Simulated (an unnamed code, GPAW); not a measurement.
# Optical response of a layer of Te2Pd (model structure)

Aim: how much light one layer of Te2Pd (model structure) absorbs, and at which energies. The cell was made here by substitution or stacking, whether or not such a phase is known. The cell is first relaxed with the unnamed code.

Program: GPAW 26.7.0. Level of theory: DFT, LDA, plane-wave PAW (GPAW data sets), scalar-relativistic, RPA, optical limit. Results are calculated unless marked as measured.

## (1) Set-up

The cell holds 3 atoms: 2 Te and 1 Pd. Its edges and angles: a = 3.991 Å, b = 3.991 Å, c = 29.276 Å, α = 90.0°, β = 90.0°, γ = 120.0°. All Ni replaced by Pd in a single layer of NiTe2. Vacuum lies along c. The height across the vacuum is the one that the program set for its solve, not the one typed.

## (2) Relaxation

Spectra hang on bond lengths, so the cell is first brought to its minimum.

This step: DFT, LDA, plane-wave PAW, default files, scalar-relativistic, relaxation (unnamed code).

Input file input.yaml:

```yaml
crystal:
  lattice:
    - [3.9913087489, 2.9e-09, 0.0]
    - [-1.995654377, 3.4565747695, 0.0]
    - [0.0, 0.0, 18.6485]
  atoms:
    - { symbol: Te, position: [0.0, 0.0, 0.57340769] }
    - { symbol: Te, position: [0.6666666667, 0.3333333333, 0.42659231] }
    - { symbol: Pd, position: [0.3333333333, 0.6666666667, 0.5] }
  periodic: [true, true, false]
kpoints:
  mp_grid: { grid: [7, 7, 1] }
scf:
  occupations: { method: fermi_dirac, width: 0.05 }
hamiltonian:
  xc: lda
output:
  forces: true
  stress: true
relax:
  f_tol: 0.02
  max_steps: 50
  cell: {}
```

Started as:

```sh
$ dft run input.yaml --threads 1 --pin off --max-ram 4096MiB --backend cpu --events-out ev --progress --plain --runs-dir out
```

Numbers of over 12 decimals in the logs are rounded to 6 here.

Log:

```text
Warning: crystal.periodic: the lattice vector that does not repeat stood 0.000° off the slab's normal, 18.648 Å along it as the deck builds it. The run solves the slab on a vector along the normal, 29.276 Å long, with every atom where it was (on the deck's vector they left 15.91 Å outside them, and the widest stretch free of ions among them is 1.37 Å). A fractional position that the run reports is one of the run's ce [...]
crystal.periodic: the lattice vector that does not repeat stood 0.000° off the slab's normal, 18.648 Å along it as the deck builds it. The run solves the slab on a vector along the normal, 29.276 Å long, with every atom where it was (on the deck's vector they left 15.91 Å outside them, and the widest stretch free of ions among them is 1.37 Å). A fractional position that the run reports is one of the run's cell, which [...]
Engine: dft, aarch64-unknown-linux-gnu
Pseudopotentials: kind: paw
Pseudopotential: Te, paw, valence charge 16, recommended cutoff 420 eV (normal), Te.paw
Pseudopotential: Pd, paw, valence charge 18, recommended cutoff 420 eV (normal), Pd.paw
Functional definition: SPW92
  exchange = slater_x
  correlation = pw_c
Crystal: 3 atoms, lattice volume = 403.896 Å³
Basis set: ecut = 420 eV, 7981 PW (Γ)
Bands: 30, of which v1, the nominal top of the filled ones, is band 25 counted from 1 (24 counted from 0)
Symmetry: 12 space group operations
Space group: P-3m1 (ITA 164), of the structure as read, at distance tolerance 7.4e-5 Å
k-points: 8 of 49
Non-local potential: Te, projectors of the file, l = 0: 2, l = 1: 2, l = 2: 2, l = 3: 2
Non-local potential: Pd, projectors of the file, l = 0: 2, l = 1: 2, l = 2: 2, l = 3: 1
PAW form: soft (Blöchl's): semilocal exchange-correlation on the pseudo side does not see the compensation charge
PAW frozen core: Te, regenerated for the run's functional, and the local potential with it (the file was generated under x = pbe(κ = 0.804, μ = 0.219515), c = pbe(β = 0.066725))
PAW frozen core: Pd, regenerated for the run's functional, and the local potential with it (the file was generated under x = pbe(κ = 0.804, μ = 0.219515), c = pbe(β = 0.066725))
PAW one-centre angular grid: Te, 590 points (default); XC on 64 Gauss nodes
PAW one-centre angular grid: Pd, 590 points (default); XC on 64 Gauss nodes
Initial density: superposition of atomic densities (neutral atoms: chi_scale 0, normalization atom), corrected by the library's trained network
Initial wavefunctions: pseudopotential atomic-orbital guess
Functional: x = slater, c = lda
SCF iter   1: F=—  HF=-20499.520016 eV  |F-HF|=—  |Δ(HF+E_count)|=         —  Δρ=4.38e-3  dr2=8.84e-2  ethr=1.77e-3  ⟨swp⟩=15.9  Hψ=1759  notcnv=0
preconditioner: auto → Resta (q_TF=auto, 1.926 Å⁻¹)  ε∞=2.1  [insulator: Δε(μ)=0.419 eV  Ē_g=8.192 eV  σ=0.050 eV  W_gap=0.96  n_scr=46 (ndim 8)  ℏωp=8.7 eV  f_vac=0.770  D(μ)=0.09/eV (n_scr^D=0)  ε∞_Penn≈2.1  vacuum switching on, ρ_ref=4.9e-3 e/Å³]
SCF iter   2: F=—  HF=-20499.523362 eV  |F-HF|=—  |Δ(HF+E_count)|=   3.35e-3  Δρ=4.74e-3  dr2=1.45e-1  ethr=1.77e-4  ⟨swp⟩=4.0  Hψ=668  notcnv=0  defer=1
preconditioner: auto → LDOS  [insulator: Δε(μ)=0.307 eV  Ē_g=8.304 eV  σ=0.050 eV  W_gap=0.90  n_scr=46 (ndim 8)  ℏωp=8.7 eV  f_vac=0.769  D(μ)=0.26/eV (n_scr^D=2)  ε∞_Penn≈2.1  β→1.0]
SCF iter   3: F=—  HF=-20499.501670 eV  |F-HF|=—  |Δ(HF+E_count)|=   2.17e-2  Δρ=4.82e-4  dr2=1.92e-3  ethr=1.77e-4  ⟨swp⟩=3.5  Hψ=477  notcnv=0  defer=1
SCF iter   4: F=—  HF=-20499.501353 eV  |F-HF|=—  |Δ(HF+E_count)|=   3.17e-4  Δρ=2.07e-4  dr2=4.41e-4  ethr=3.83e-6  ⟨swp⟩=3.1  Hψ=577  notcnv=0  defer=1
SCF iter   5: F=—  HF=-20499.501228 eV  |F-HF|=—  |Δ(HF+E_count)|=   1.25e-4  Δρ=4.41e-5  dr2=1.48e-5  ethr=8.82e-7  ⟨swp⟩=3.0  Hψ=444  notcnv=0  defer=1
SCF iter   6: F=—  HF=-20499.501199 eV  |F-HF|=—  |Δ(HF+E_count)|=   2.93e-5  Δρ=1.57e-5  dr2=1.20e-6  ethr=2.97e-8  ⟨swp⟩=2.8  Hψ=463  notcnv=0  defer=1
SCF iter   7: F=-20499.501199 eV  HF=-20499.501199 eV  |F-HF|=2.10e-8  |Δ(HF+E_count)|=   2.51e-7  Δρ=2.11e-6  dr2=1.41e-8  ethr=2.00e-10  ⟨swp⟩=5.8  Hψ=1332  notcnv=0
SCF 1 converged in 7 iterations: F = -20499.501199 eV  dr2 = 1.41e-8
  greatest PAW one-centre occupation: 0.999 electrons in one spin orbital (limit 2), on the Te atom at site 1 (counted from 0), in its partial waves of l = 2
relax step   1: F+E_penalty+E_count = -20499.50119941 eV  Δ(F+E_penalty+E_count) = +0.000e0 eV  max|allowed force component| = 4.096e-1 eV/Å  Δτ_max = 0.0000 Å  P = -2.143 N/m  Ω = 403.896 Å³  fix = [c, alpha, beta]  reactions: c +0.000 N/m  (7 SCF iters, dr2 threshold 1.00e-7 eV, accepted)
Crystal: 3 atoms, lattice volume = 394.654 Å³
Basis set: ecut = 420 eV, 7789 PW (Γ)
Initial density: handed on by an earlier stage of this run
Initial wavefunctions: those handed on with the density
iter 1 solved again at ethr=5.45e-5 eV; its pass at ethr=3.10e-3 eV (dr2=2.73e-2 eV) is discarded
SCF iter   1: F=—  HF=-20499.404330 eV  |F-HF|=—  |Δ(HF+E_count)|=         —  Δρ=2.91e-3  dr2=2.72e-2  ethr=5.45e-5  ⟨swp⟩=3.0  Hψ=1720  notcnv=0
preconditioner: auto → Resta (q_TF=auto, 1.934 Å⁻¹)  ε∞=2.0  [insulator: Δε(μ)=0.621 eV  Ē_g=8.695 eV  σ=0.050 eV  W_gap=1.00  n_scr=48 (ndim 8)  ℏωp=8.8 eV  f_vac=0.777  D(μ)=0.03/eV (n_scr^D=0)  ε∞_Penn≈2.0  vacuum switching on, ρ_ref=5.5e-3 e/Å³]
SCF iter   2: F=—  HF=-20499.401624 eV  |F-HF|=—  |Δ(HF+E_count)|=   2.71e-3  Δρ=2.28e-3  dr2=2.08e-2  ethr=5.44e-5  ⟨swp⟩=3.9  Hψ=559  notcnv=0
SCF iter   3: F=—  HF=-20499.398927 eV  |F-HF|=—  |Δ(HF+E_count)|=   2.70e-3  Δρ=1.16e-3  dr2=4.04e-3  ethr=4.17e-5  ⟨swp⟩=3.1  Hψ=415  notcnv=0
SCF iter   4: F=—  HF=-20499.398259 eV  |F-HF|=—  |Δ(HF+E_count)|=   6.68e-4  Δρ=3.80e-4  dr2=3.34e-4  ethr=8.08e-6  ⟨swp⟩=2.8  Hψ=408  notcnv=0
SCF iter   5: F=—  HF=-20499.398196 eV  |F-HF|=—  |Δ(HF+E_count)|=   6.26e-5  Δρ=9.33e-5  dr2=2.82e-5  ethr=6.67e-7  ⟨swp⟩=3.1  Hψ=455  notcnv=0
SCF iter   6: F=—  HF=-20499.398169 eV  |F-HF|=—  |Δ(HF+E_count)|=   2.73e-5  Δρ=1.16e-5  dr2=6.78e-7  ethr=5.64e-8  ⟨swp⟩=2.9  Hψ=488  notcnv=0
SCF iter   7: F=-20499.398169 eV  HF=-20499.398169 eV  |F-HF|=9.02e-10  |Δ(HF+E_count)|=   1.11e-7  Δρ=2.78e-6  dr2=5.12e-8  ethr=6.00e-10  ⟨swp⟩=7.4  Hψ=1091  notcnv=0
SCF 2 converged in 7 iterations: F = -20499.398169 eV  dr2 = 5.12e-8
relax step   2: F+E_penalty+E_count = -20499.39816926 eV  Δ(F+E_penalty+E_count) = +1.030e-1 eV  max|allowed force component| = 1.240e0 eV/Å  Δτ_max = 0.1317 Å  P = +3.246 N/m  Ω = 394.654 Å³  energy of the carried Pulay correction = +4.425e-4 eV  fix = [c, alpha, beta]  (7 SCF iters, dr2 threshold 3.00e-7 eV, rejected (line search))
Crystal: 3 atoms, lattice volume = 395.420 Å³
Basis set: ecut = 420 eV, 7813 PW (Γ)
iter 1 solved again at ethr=1.95e-5 eV; its pass at ethr=3.10e-3 eV (dr2=9.74e-3 eV) is discarded
SCF iter   1: F=—  HF=-20499.536329 eV  |F-HF|=—  |Δ(HF+E_count)|=         —  Δρ=2.50e-3  dr2=1.18e-2  ethr=1.95e-5  ⟨swp⟩=3.5  Hψ=1611  notcnv=0
preconditioner: auto → LDOS  [insulator: Δε(μ)=0.340 eV  Ē_g=8.401 eV  σ=0.050 eV  W_gap=0.92  n_scr=48 (ndim 8)  ℏωp=8.8 eV  f_vac=0.768  D(μ)=0.18/eV (n_scr^D=2)  ε∞_Penn≈2.1  β→1.0]
SCF iter   2: F=—  HF=-20499.535549 eV  |F-HF|=—  |Δ(HF+E_count)|=   7.80e-4  Δρ=1.00e-3  dr2=8.52e-3  ethr=1.95e-5  ⟨swp⟩=3.1  Hψ=592  notcnv=0
SCF iter   3: F=—  HF=-20499.533488 eV  |F-HF|=—  |Δ(HF+E_count)|=   2.06e-3  Δρ=3.80e-4  dr2=1.56e-3  ethr=1.70e-5  ⟨swp⟩=3.0  Hψ=521  notcnv=0
SCF iter   4: F=—  HF=-20499.533169 eV  |F-HF|=—  |Δ(HF+E_count)|=   3.19e-4  Δρ=8.35e-5  dr2=5.25e-5  ethr=3.11e-6  ⟨swp⟩=3.8  Hψ=513  notcnv=0
SCF iter   5: F=—  HF=-20499.533167 eV  |F-HF|=—  |Δ(HF+E_count)|=   1.44e-6  Δρ=1.69e-5  dr2=2.61e-6  ethr=1.05e-7  ⟨swp⟩=3.1  Hψ=467  notcnv=0
SCF iter   6: F=—  HF=-20499.533135 eV  |F-HF|=—  |Δ(HF+E_count)|=   3.22e-5  Δρ=4.18e-6  dr2=9.58e-8  ethr=5.23e-9  ⟨swp⟩=3.6  Hψ=515  notcnv=0
SCF iter   7: F=—  HF=-20499.533135 eV  |F-HF|=—  |Δ(HF+E_count)|=   2.38e-9  Δρ=1.29e-6  dr2=3.72e-9  ethr=1.92e-10  ⟨swp⟩=3.8  Hψ=570  notcnv=0
SCF iter   8: F=—  HF=-20499.533135 eV  |F-HF|=—  |Δ(HF+E_count)|=   5.16e-9  Δρ=2.76e-7  dr2=2.65e-10  ethr=7.43e-12  ⟨swp⟩=3.2  Hψ=486  notcnv=0
SCF iter   9: F=-20499.533135 eV  HF=-20499.533135 eV  |F-HF|=2.18e-11  |Δ(HF+E_count)|=  2.26e-10  Δρ=5.47e-8  dr2=9.71e-12  ethr=1.00e-12  ⟨swp⟩=8.4  Hψ=1660  notcnv=0
SCF 3 converged in 9 iterations: F = -20499.533135 eV  dr2 = 9.71e-12
relax step   3: F+E_penalty+E_count = -20499.53313506 eV  Δ(F+E_penalty+E_count) = -3.194e-2 eV  max|allowed force component| = 4.031e-2 eV/Å  Δτ_max = 0.0161 Å  P = -0.485 N/m  Ω = 395.420 Å³  energy of the carried Pulay correction = +4.054e-4 eV  fix = [c, alpha, beta]  reactions: c -0.000 N/m  (9 SCF iters, accepted)
[...]
relax step   4: F+E_penalty+E_count = -20499.53517887 eV  Δ(F+E_penalty+E_count) = -2.044e-3 eV  max|allowed force component| = 2.406e-2 eV/Å  Δτ_max = 0.0048 Å  P = +0.004 N/m  Ω = 391.653 Å³  energy of the carried Pulay correction = +5.884e-4 eV  fix = [c, alpha, beta]  reactions: c +0.000 N/m  (5 SCF iters, dr2 threshold 3.00e-7 eV, accepted)
[...]
relax step   5: F+E_penalty+E_count = -20499.53532691 eV  Δ(F+E_penalty+E_count) = -1.480e-4 eV  max|allowed force component| = 5.458e-3 eV/Å  Δτ_max = 0.0041 Å  P = +0.005 N/m  Ω = 390.962 Å³  energy of the carried Pulay correction = +6.221e-4 eV  fix = [c, alpha, beta]  reactions: c +0.000 N/m  (5 SCF iters, dr2 threshold 3.62e-8 eV, accepted)
Initial wavefunctions: pseudopotential atomic-orbital guess (no wavefunctions were taken with the density)
iter 1 solved again at ethr=1.84e-6 eV; its pass at ethr=3.10e-3 eV (dr2=9.22e-4 eV) is discarded
SCF iter   1: F=—  HF=-20499.534708 eV  |F-HF|=—  |Δ(HF+E_count)|=         —  Δρ=1.78e-5  dr2=1.93e-7  ethr=1.84e-6  ⟨swp⟩=6.0  Hψ=2629  notcnv=0
eigensolver tolerance schedule: the retry pair's looser diagonalisation over-reported the residual by 4778.31 of it (diagonalisation noise at an unbounded share of the residual, at the tolerance the schedule requests for it); recorded, not acted on — ethr = c·dr2/N_el stays at c = 1.0e-1
preconditioner: auto → LDOS  [insulator: Δε(μ)=0.269 eV  Ē_g=8.421 eV  σ=0.050 eV  W_gap=0.85  n_scr=48 (ndim 8)  ℏωp=8.8 eV  f_vac=0.768  D(μ)=0.34/eV (n_scr^D=2)  ε∞_Penn≈2.1  β→1.0]
SCF iter   2: F=—  HF=-20499.534677 eV  |F-HF|=—  |Δ(HF+E_count)|=   3.08e-5  Δρ=5.68e-6  dr2=9.43e-8  ethr=3.86e-10  ⟨swp⟩=4.6  Hψ=740  notcnv=0
SCF iter   3: F=—  HF=-20499.534677 eV  |F-HF|=—  |Δ(HF+E_count)|=   6.04e-8  Δρ=1.83e-6  dr2=2.16e-8  ethr=1.89e-10  ⟨swp⟩=3.0  Hψ=479  notcnv=0
SCF iter   4: F=—  HF=-20499.534677 eV  |F-HF|=—  |Δ(HF+E_count)|=   4.92e-9  Δρ=5.32e-7  dr2=1.35e-9  ethr=4.32e-11  ⟨swp⟩=3.5  Hψ=489  notcnv=0
SCF iter   5: F=-20499.534677 eV  HF=-20499.534677 eV  |F-HF|=1.06e-10  |Δ(HF+E_count)|=  3.35e-10  Δρ=6.79e-8  dr2=1.14e-11  ethr=1.00e-12  ⟨swp⟩=8.8  Hψ=1855  notcnv=0
SCF 6 converged in 5 iterations: F = -20499.534677 eV  dr2 = 1.14e-11
relax step   6: F+E_penalty+E_count = -20499.53467726 eV  Δ(F+E_penalty+E_count) = +6.496e-4 eV  max|allowed force component| = 5.512e-3 eV/Å  Δτ_max = 0.0000 Å  P = +0.005 N/m  Ω = 390.962 Å³  fix = [c, alpha, beta]  reactions: c +0.000 N/m  stress off target by 4.69e-3 N/m on what of the cell is left free  SCF on the basis re-selected at this cell (its energy is not comparable with the rows above)  (5 SCF iters)
basis re-selected at this cell: Δ(F+E_penalty+E_count) = +6.496e-4 eV, ΔP = +0.000 N/m vs the last step (what re-selecting the basis moved, of the pressure what is left beyond the Pulay correction that the steps carried, after the strain that the cell walked since its last selection, with what the two solves' SCF thresholds leave and, on support functions, any second-order correction that the steps lacked; it is no m [...]
SCF converged after 5 iterations
Free energy (F): -20499.534677 eV
Harris-Foulkes:  -20499.534677 eV  (|F-HF|=1.06e-10)
Internal energy: -20499.531145 eV  (E = F + TS)
E sigma→0 (E₀):  -20499.532911 eV
Entropy (-TS):   -0.003532 eV (-1.177 meV/atom)
Fermi energy:    -4.637427 eV
--- Per-component energies (eV) ---
  E_band       = -1565.843912
  E_kinetic    = 878.882954
  E_local      = -105380.765066  (includes V_loc(G=0)·N_el)
  E_nonlocal   = -387.630854
  E_hartree    = 52421.493889
  E_xc         = -416.175534
  E_vxc        = -422.118919  (∫ρ·V_xc dr)
  E_paw        = -12642.927394  (= ΣΔE_a)
  E_vpaw       = -1097.199787  (= ΣTr[D̂ρ^β])
  E_aug_tail   = -0.000209  (compensation charges beyond the density's cutoff)
  E_ewald      = 45025.553012
  E_core_change = 2.038056  (= ΣΔE_core)
  E_smearing   = -0.003532  (= −TS)
  E_closure    = 0.000000  (closes the sum)
  Σ components = -20499.534677   (vs F -20499.534677, Δ=0.00e0)
--- Forces (eV/Å), atoms counted from 1 ---
  atom   1  Te    -0.00000000     0.00000000     0.00551188
  atom   2  Te     0.00000000    -0.00000000    -0.00551188
  atom   3  Pd     0.00000000     0.00000000     0.00000000
  max |Σ_I F_I| component: 1.81e-20 eV/Å
--- 2D stress c σ (N/m, compression-positive) ---
        0.004694      -0.000000       0.000000
       -0.000000       0.004694       0.000000
        0.000000       0.000000       0.000000
  P = ½ c Tr σ = 0.0047 N/m
--- Relaxed structure (5 steps of the walk, 4 accepted, 1 SCFs on fresh bases) ---
  F+E_penalty+E_count = -20499.53467726 eV   max|allowed force component| = 5.512e-3 eV/Å   (the final SCF, on the basis selected at the relaxed cell)
  cell:  # Å, volume = 390.9625 Å³
    - [3.926884, 2.8750741767105836e-9, 0]
    - [-1.963442, 3.400781, 0]
    - [0, 0, 29.27577322786]
  atoms:
    - { symbol: Te, position: [0, 0, 0.365010] }
    - { symbol: Te, position: [0.666667, 0.333333, 0.271984] }
    - { symbol: Pd, position: [0.333333, 0.666667, 0.318497] }
```

Wall time 31 s (1 thread of Arm Neoverse V2, shared host); peak memory 0.49 GiB.

With the open boundary the program solves in a cell lengthened to 29.3 Å along the normal; volumes below are of that cell.

The steps of the relaxation:

```
step  energy less that of the first step (eV)  largest force component (eV/Å)  volume (Å³)
   1                                   0.0000                          0.4096       403.90
   2                                   0.1030                          1.2399       394.65
   3                                  -0.0319                          0.0403       395.42
   4                                  -0.0340                          0.0241       391.65
   5                                  -0.0341                          0.0055       390.96
  6*                                  -0.0335                          0.0055       390.96
```

Relaxation steps marked * repeat the geometry before them on a plane-wave basis chosen anew for their cell, so energy and pressure can jump there. Relaxation step 2 was tried and not accepted.

The run keeps the 12 symmetry operations that it works with, so distortions that break them were not tested.

```csv
cell as run,before,after,change
a (Å),3.991,3.927,-1.6 %
b (Å),3.991,3.927,-1.6 %
```

The relaxed structure:

```cif
data_structure
_symmetry_space_group_name_H-M 'P 1'
_symmetry_Int_Tables_number 1
_cell_length_a 3.9269
_cell_length_b 3.9269
_cell_length_c 29.2758
_cell_angle_alpha 90.000
_cell_angle_beta 90.000
_cell_angle_gamma 120.000
_cell_volume 390.96
loop_
_atom_site_label
_atom_site_type_symbol
_atom_site_fract_x
_atom_site_fract_y
_atom_site_fract_z
_atom_site_occupancy
Te1 Te 0.00000 0.00000 0.36501 1
Te2 Te 0.66667 0.33333 0.27198 1
Pd3 Pd 0.33333 0.66667 0.31850 1
```

The relaxation ends with a largest force component of 0.0055 eV/Å.

(Continued in part 2 of 2.)

[Machine, clock and banner lines and Python warnings are left out of the logs.]

[Logs are printed without paths, hosts, clocks, repeated set-up lines and the standing remarks that a program may print on its own settings, such as how far it seeks lower states.]

[Hosts, paths, dates, database ids (printed as entryN), source tags and the programs' standing remarks are cut or masked in the printed files.]
